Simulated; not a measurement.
## Magnetic state of GdRh from several starts

A self-consistent run ends on one state, which hangs on the start. Several orders of GdRh are therefore started and their energies compared.

Calculated with an electronic-structure code; PBEsol with U = 6 eV on Gd f; plane-wave spin-polarised DFT, collinear, default PAW files, self-consistent single point.

Report form: the programs' logs are mostly left out.

In doubt: warnings of the run leave room for a lower electronic state (steps 3, 4), so energies may not be the lowest and differences between runs may mislead.

### 1. The starting structure

The structure is cubic, space group Pm-3m (No. 221). The conventional cell has a = 3.435 Å, b = 3.435 Å, c = 3.435 Å, α = 90.00°, β = 90.00°, γ = 90.00°. Nearest to Gd lie 8 Rh at 2.97 Å. Nearest to Rh lie 8 Gd at 2.97 Å. Farther neighbours are not listed.

### 2. Start 1: ferro +

The first start has every moment pointing the same way.

File input.yaml:

```yaml
crystal:
  lattice:
    - [3.435, 0.0, 0.0]
    - [0.0, 3.435, 0.0]
    - [0.0, 0.0, 3.435]
  atoms:
    - { symbol: Gd, position: [0.0, 0.0, 0.0], spin: 7.0 }
    - { symbol: Rh, position: [0.5, 0.5, 0.5] }
magnetization:
  spin_polarized: true
kpoints:
  mp_grid: { grid: [12, 12, 12] }
hamiltonian:
  xc: pbesol
  hubbard: { sites: [{ species: Gd, l: f, u_eff: 6.0 }] }
scf:
  occupations: { method: fermi_dirac, width: 0.05 }
checkpoint:
  write: ground.run
  compress: false
  write_wavefunctions: false
  write_every: 100000
```

Command:

```bash
> dft run input.yaml --threads 2 --pin off --max-ram 5120MiB --backend cpu --events-out ev --progress --plain --runs-dir out
```

Wall time 7.9 s (2 threads of Arm Neoverse V1, shared host); peak memory 0.51 GiB; 15 s of CPU time.

Site moment by atom:

| atom | site moment (μB) |
| --- | --- |
| Gd1 | 7.07 |
| Rh2 | -0.12 |

The run ends ferromagnetic, with moments up to 7.07 μB.

### 3. Order 2, typed as antiferro q=(0,1/2,1/2) +−

Wavevectors q are in fractions of the reciprocal vectors of the first cell as typed.

Opposed moments come next; the k mesh has the same density, so that energies compare.

This order needs a doubled cell of 4 atoms.

input.yaml, the sections that differ from step 2:

```yaml
crystal:
  lattice:
    - [3.435, 0.0, 0.0]
    - [0.0, 6.87, 0.0]
    - [0.0, 3.435, 3.435]
  atoms:
    - { symbol: Gd, position: [0.0, 0.0, 0.0], spin: 7.0 }
    - { symbol: Gd, position: [0.0, 0.5, 0.0], spin: -7.0 }
    - { symbol: Rh, position: [0.5, 0.0, 0.5] }
    - { symbol: Rh, position: [0.5, 0.5, 0.5] }
kpoints:
  mp_grid: { grid: [12, 6, 12] }
output:
  write_density: true
  write_potential: true
  elf: true
  volumetric_format: npy
# magnetization, hamiltonian, scf, checkpoint: as in step 2
```

It took 30 s on 2 threads; peak memory 1 GiB.

Site moment by atom:

| atom | site moment (μB) |
| --- | --- |
| Gd1 | 7.05 |
| Gd2 | -7.05 |
| Rh3 | 0.00 |
| Rh4 | 0.00 |

The run ends antiferromagnetic, with moments up to 7.05 μB, 1.60 meV an atom above the first run in free energy.

### 4. Run 3 (antiferro q=(1/2,1/2,1/2) +−)

The density is converged from the given moments; the state reached depends on that start.

This order needs a doubled cell of 4 atoms.

This run holds the same structure in another cell (a 3.435 → 6.870 Å, b 6.870 → 4.858 Å, α 45.0 → 60.0°, β 90.0 → 45.0°, γ 90.0 → 45.0°).

input.yaml, the sections that differ from step 3:

```yaml
crystal:
  lattice:
    - [6.87, 0.0, 0.0]
    - [3.435, 3.435, 0.0]
    - [3.435, 0.0, 3.435]
  atoms:
    - { symbol: Gd, position: [0.0, 0.0, 0.0], spin: 7.0 }
    - { symbol: Gd, position: [0.5, 0.0, 0.0], spin: -7.0 }
    - { symbol: Rh, position: [0.75, 0.5, 0.5] }
    - { symbol: Rh, position: [0.25, 0.5, 0.5] }
kpoints:
  mp_grid: { grid: [6, 12, 12] }
# magnetization, hamiltonian, scf, checkpoint: as in step 3
# output: removed
```

It took 13 s on 2 threads; peak memory 0.67 GiB; 26 s of CPU time.

Site moment by atom:

| atom | site moment (μB) |
| --- | --- |
| Gd1 | 7.05 |
| Gd2 | -7.05 |
| Rh3 | 0.00 |
| Rh4 | 0.00 |

The run ends antiferromagnetic, with moments up to 7.05 μB, 2.33 meV an atom above the first run in free energy.

### 5. Run 4 (antiferro q=(0,0,1/2) +−)

A self-consistent run from these starting moments shows which magnetic state they lead to.

This order needs a doubled cell of 4 atoms.

This run holds the same structure in another cell (a 6.870 → 3.435 Å, b 4.858 → 3.435 Å, c 4.858 → 6.870 Å, α 60.0 → 90.0°, β 45.0 → 90.0°, γ 45.0 → 90.0°).

input.yaml, the sections that differ from step 4:

```yaml
crystal:
  lattice:
    - [3.435, 0.0, 0.0]
    - [0.0, 3.435, 0.0]
    - [0.0, 0.0, 6.87]
  atoms:
    - { symbol: Gd, position: [0.0, 0.0, 0.0], spin: 7.0 }
    - { symbol: Gd, position: [0.0, 0.0, 0.5], spin: -7.0 }
    - { symbol: Rh, position: [0.5, 0.5, 0.25] }
    - { symbol: Rh, position: [0.5, 0.5, 0.75] }
kpoints:
  mp_grid: { grid: [12, 12, 6] }
# magnetization, hamiltonian, scf, checkpoint: as in step 4
```

Wall time 27 s (2 threads); peak memory 0.99 GiB.

The run ends antiferromagnetic, with moments up to 7.06 μB, 0.815 meV an atom above the first run in free energy.

### 6. Ranking

Lowest of the starts tried; no proof of the ground state. Ranking, by row:

| typed order | final state | order kept | energy over the lowest (meV an atom) | energy (meV a magnetic atom) | largest moment (μB) | net moment (μB a cell) | atoms |
| --- | --- | --- | --- | --- | --- | --- | --- |
| ferro + | ferromagnetic | yes | 0 | 0 | 7.066 | 7.098 | 2 |
| antiferro q=(0,0,1/2) +- | antiferromagnetic | yes | 0.815 | 1.629 | 7.061 | 0 | 4 |
| antiferro q=(0,1/2,1/2) +- | antiferromagnetic | yes | 1.599 | 3.198 | 7.052 | 0 | 4 |
| antiferro q=(1/2,1/2,1/2) +- | antiferromagnetic | yes | 2.328 | 4.657 | 7.052 | 0 | 4 |

### 7. Check by the couplings

Couplings from a run on the lowest state (constrained moments), the nearest shells, then any above a tenth of the largest J:

| pair | distance (Å) | mean J (meV) | range within the shell (meV) |
| --- | --- | --- | --- |
| Gd–Gd | 3.44 | 0.443 | 0 |
| Gd–Gd | 4.86 | 0.0104 | 0 |
| Gd–Gd | 5.95 | -0.0334 | 0 |
| Gd–Gd | 6.87 | -0.00254 | 0 |
| Gd–Gd | 7.68 | 0.00953 | 0 |
| Gd–Gd | 8.41 | 0.0042 | 0 |
| Gd–Gd | 9.72 | 0.00603 | 0 |
| Gd–Gd | 10.30 | -0.00271 | 0 |

With E = −Σ J e·e over ordered pairs, summed pair by pair out to 11.39 Å, the orders cost (meV a magnetic atom):

| typed order | self-consistent | from the couplings |
| --- | --- | --- |
| ferro + | 0.0 | 0.0 |
| antiferro q=(0,0,1/2) +- | 1.6 | 2.3 |
| antiferro q=(0,1/2,1/2) +- | 3.2 | 4.1 |
| antiferro q=(1/2,1/2,1/2) +- | 4.7 | 5.6 |

### 8. Summary of results

| Item | Value |
| --- | --- |
| lowest state found | ferromagnetic (typed ferro +) |
| largest site moment in that state | 7.07 μB |
| net moment a cell in that state | 7.1 μB |
| next state | antiferromagnetic, 1.63 meV a magnetic atom higher |

In words: Of the runs that finished, the ferromagnetic state from the start «ferro +» lies lowest, with moments up to 7.07 μB, 1.6 meV a magnetic atom below the next, an antiferromagnetic state. The two lowest states lie so close that the mesh, the functional or spin–orbit coupling could swap them. The moments on Gd change by no more than 1 % between the orders, so they keep their size. The couplings rank the orders as the self-consistent runs do; the largest miss is 0.957 meV, on an order at 4.66 meV. These are free energies at a smearing of 0.05 eV; extrapolated to zero width the step to the next state is 1.18 meV a magnetic atom.

**Limits.** Only free energies at a smearing of 0.05 eV are compared; with states at the Fermi level the differences shift at zero width. Only 4 distinct collinear end states were compared; further patterns, canted and longer-period orders are not in the ranking. The cell is a database entry; whether it is the phase that this substance takes at low temperature was not checked, so the results belong to this structure alone. The 4f shell is half filled, so it carries no orbital moment to first order.

[Logs and program files are shortened in this print: banners, set-up blocks, solver, clock and traceback lines can be left out without a mark of their own.]

[Logs are printed without paths, hosts, clocks, repeated set-up lines and the standing remarks that a program may print on its own settings, such as how far it seeks lower states.]

[Hosts, paths, dates, database ids (printed as entryN), source tags and the programs' standing remarks are cut or masked in the printed files.]

[Where a cell is said to come from a database of computed structures, the database is the Materials Project.]
